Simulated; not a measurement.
# MgO (Fm-3m): the host for defect calculations, part 2 of 2

Before any defect goes in: MgO (Fm-3m) at rest, and how it screens a charge.

Plane-wave PAW DFT, PBEsol; relaxation of the host's cell and atoms (the session's first sound run).

So far, mean electronic dielectric tensor: step 3 (dielectric tensors of the host) 3.25.

## (5) Self-consistent run

This step: plane-wave PAW DFT, PBEsol; single point of the defect-free supercell, a test of its k-points.

System of this step: MgO (Fm-3m). The cell holds 64 atoms: 32 Mg and 32 O. Its edges and angles: a = 8.428 Å, b = 8.428 Å, c = 8.428 Å, α = 90.0°, β = 90.0°, γ = 90.0°.

File pristine.sampling/input.yaml:

```yaml
crystal:
  lattice:
    - [8.4279729358, 0.0, 0.0]
    - [0.0, 8.4279729358, 0.0]
    - [0.0, 0.0, 8.4279729358]
  atoms:
    - { symbol: Mg, position: [0.0, 0.0, 0.0] }
    - { symbol: Mg, position: [0.0, 0.25, 0.25] }
    - { symbol: Mg, position: [0.25, 0.0, 0.25] }
    - { symbol: Mg, position: [0.25, 0.25, 0.0] }
    - { symbol: O, position: [0.0, 0.0, 0.25] }
    - { symbol: O, position: [0.0, 0.25, 0.0] }
    - { symbol: O, position: [0.25, 0.0, 0.0] }
    - { symbol: O, position: [0.25, 0.25, 0.25] }
    - { symbol: Mg, position: [0.0, 0.0, 0.5] }
    - { symbol: Mg, position: [0.0, 0.25, 0.75] }
    - { symbol: Mg, position: [0.25, 0.0, 0.75] }
    - { symbol: Mg, position: [0.25, 0.25, 0.5] }
    - { symbol: O, position: [0.0, 0.0, 0.75] }
    - { symbol: O, position: [0.0, 0.25, 0.5] }
    - { symbol: O, position: [0.25, 0.0, 0.5] }
    - { symbol: O, position: [0.25, 0.25, 0.75] }
    - { symbol: Mg, position: [0.0, 0.5, 0.0] }
    - { symbol: Mg, position: [0.0, 0.75, 0.25] }
    - { symbol: Mg, position: [0.25, 0.5, 0.25] }
    - { symbol: Mg, position: [0.25, 0.75, 0.0] }
    - { symbol: O, position: [0.0, 0.5, 0.25] }
    - { symbol: O, position: [0.0, 0.75, 0.0] }
    - { symbol: O, position: [0.25, 0.5, 0.0] }
    - { symbol: O, position: [0.25, 0.75, 0.25] }
    - { symbol: Mg, position: [0.0, 0.5, 0.5] }
    - { symbol: Mg, position: [0.0, 0.75, 0.75] }
    - { symbol: Mg, position: [0.25, 0.5, 0.75] }
    - { symbol: Mg, position: [0.25, 0.75, 0.5] }
    - { symbol: O, position: [0.0, 0.5, 0.75] }
    - { symbol: O, position: [0.0, 0.75, 0.5] }
    - { symbol: O, position: [0.25, 0.5, 0.5] }
    - { symbol: O, position: [0.25, 0.75, 0.75] }
    - { symbol: Mg, position: [0.5, 0.0, 0.0] }
    - { symbol: Mg, position: [0.5, 0.25, 0.25] }
    - { symbol: Mg, position: [0.75, 0.0, 0.25] }
    - { symbol: Mg, position: [0.75, 0.25, 0.0] }
    - { symbol: O, position: [0.5, 0.0, 0.25] }
    - { symbol: O, position: [0.5, 0.25, 0.0] }
    - { symbol: O, position: [0.75, 0.0, 0.0] }
    - { symbol: O, position: [0.75, 0.25, 0.25] }
    - { symbol: Mg, position: [0.5, 0.0, 0.5] }
    - { symbol: Mg, position: [0.5, 0.25, 0.75] }
    - { symbol: Mg, position: [0.75, 0.0, 0.75] }
    - { symbol: Mg, position: [0.75, 0.25, 0.5] }
    - { symbol: O, position: [0.5, 0.0, 0.75] }
    - { symbol: O, position: [0.5, 0.25, 0.5] }
    - { symbol: O, position: [0.75, 0.0, 0.5] }
    - { symbol: O, position: [0.75, 0.25, 0.75] }
    - { symbol: Mg, position: [0.5, 0.5, 0.0] }
    - { symbol: Mg, position: [0.5, 0.75, 0.25] }
    - { symbol: Mg, position: [0.75, 0.5, 0.25] }
    - { symbol: Mg, position: [0.75, 0.75, 0.0] }
    - { symbol: O, position: [0.5, 0.5, 0.25] }
    - { symbol: O, position: [0.5, 0.75, 0.0] }
    - { symbol: O, position: [0.75, 0.5, 0.0] }
    - { symbol: O, position: [0.75, 0.75, 0.25] }
    - { symbol: Mg, position: [0.5, 0.5, 0.5] }
    - { symbol: Mg, position: [0.5, 0.75, 0.75] }
    - { symbol: Mg, position: [0.75, 0.5, 0.75] }
    - { symbol: Mg, position: [0.75, 0.75, 0.5] }
    - { symbol: O, position: [0.5, 0.5, 0.75] }
    - { symbol: O, position: [0.5, 0.75, 0.5] }
    - { symbol: O, position: [0.75, 0.5, 0.5] }
    - { symbol: O, position: [0.75, 0.75, 0.75] }
basis:
  ecutwfc: 420
  xc_grid: 2
hamiltonian:
  xc: pbesol
kpoints:
  mp_grid: { grid: [1, 1, 1] }
scf:
  occupations: { method: fermi_dirac, width: 0.01 }
  max_iter: 80
```

The run is started by

```sh
$ dft run input.yaml --threads 4 --pin off --max-ram 9420MiB --backend cpu --events-out ev --progress --plain --runs-dir out
```

Numbers of over 12 decimals in the logs are rounded to 6 here.

The log of the run:

```text
[...]
Crystal: 64 atoms, lattice volume = 598.645 Å³
Basis set: ecut = 420 eV, 11753 PW (Γ), exchange–correlation on 120×120×120 points (8 copies of the dense FFT grid, shifted against one another)
Bands: 320, of which v1, the nominal top of the filled ones, is band 256 counted from 1 (255 counted from 0)
Symmetry: 1536 space group operations
[...]
k-points: 1
[...]
SCF iter   1: F=—  HF=-79227.526742 eV  |F-HF|=—  |Δ(HF+E_count)|=         —  Δρ=1.35e-2  dr2=8.35e-1  ethr=1.77e-3  ⟨swp⟩=6.0  Hψ=1350  notcnv=0  defer=3
[...]
SCF iter   3: F=—  HF=-79227.269034 eV  |F-HF|=—  |Δ(HF+E_count)|=   1.70e-3  Δρ=9.25e-4  dr2=2.73e-3  ethr=1.56e-6  ⟨swp⟩=2.0  Hψ=499  notcnv=0  defer=36
automatic band count: iteration 3 solves 297 bands in place of 320: the levels show a gap, and the empty bands left out lie too high to hold charge; the band table lists the bands solved (type scf.n_extra_bands for more)
SCF iter   4: F=—  HF=-79227.269104 eV  |F-HF|=—  |Δ(HF+E_count)|=   6.95e-5  Δρ=1.46e-4  dr2=8.77e-5  ethr=5.33e-7  ⟨swp⟩=2.0  Hψ=353  notcnv=0  defer=36
[...]
SCF iter   6: F=-79227.258871 eV  HF=-79227.258872 eV  |F-HF|=7.60e-7  |Δ(HF+E_count)|=   5.79e-7  Δρ=1.35e-5  dr2=4.94e-7  ethr=1.17e-10  ⟨swp⟩=3.0  Hψ=813  notcnv=0
SCF 1 converged in 6 iterations: F = -79227.258871 eV  dr2 = 4.94e-7
[...]
SCF converged after 6 iterations
Free energy (F): -79227.258871 eV
[...]
Internal energy: -79227.258871 eV  (E = F + TS)
E sigma→0 (E₀):  -79227.258871 eV
Fermi energy:    10.326936 eV
[...]
```

Run time: 2.8 s. Hardware: 4 threads of Arm Neoverse V2, shared host; peak memory 0.79 GiB.

Numbers from this step:

```
energy over dense mesh : 0.009766 eV/atom
```

## (6) Results

| Property | Result |
| --- | --- |
| primitive cell vectors, lengths | 2.980, 2.980, 2.980 Å |
| electronic dielectric constant | 3.25 |
| static dielectric constant | 10.36 |
| gap on the k-mesh of the response run (PBEsol) | 4.62 eV |
| energy an atom at the zone centre alone less that on the dense mesh | 0.010 eV |

**Reading.** The k-mesh can miss the band edges, so this gap is an upper bound at this level. All at zero temperature.

Comparison with the measured values:

```
               quantity  measured          PBEsol
 lattice constant a (Å)    4.2118  4.214 (+0.1 %)
ε∞ (mean of the tensor)      2.95  3.25 (+10.0 %)
```

Measured values from arxiv:1807.05012 (2018) and arxiv:0704.2267 (2007).

Verdict: The lattice constant a is off by +0.1 %: good agreement. The ε∞ is off by +10.0 %: fair agreement. The grades are ours: good and fair within 0.7 and 1.5 % for the lattice constant a and 7 and 18 % for the ε∞. For lattice constants the calculation has a static lattice, without zero-point motion or thermal expansion (measured at up to 300 K).

[Logs are printed without paths, hosts, clocks, repeated set-up lines and the standing remarks that a program may print on its own settings, such as how far it seeks lower states.]

[Hosts, paths, dates, database ids (printed as entryN), source tags and the programs' standing remarks are cut or masked in the printed files.]

[Runs of the host that timed out are not shown.]

[For some hosts the program warned that the k-mesh of the response run may be too coarse for force constants and the static dielectric constant; such warnings are not always shown.]
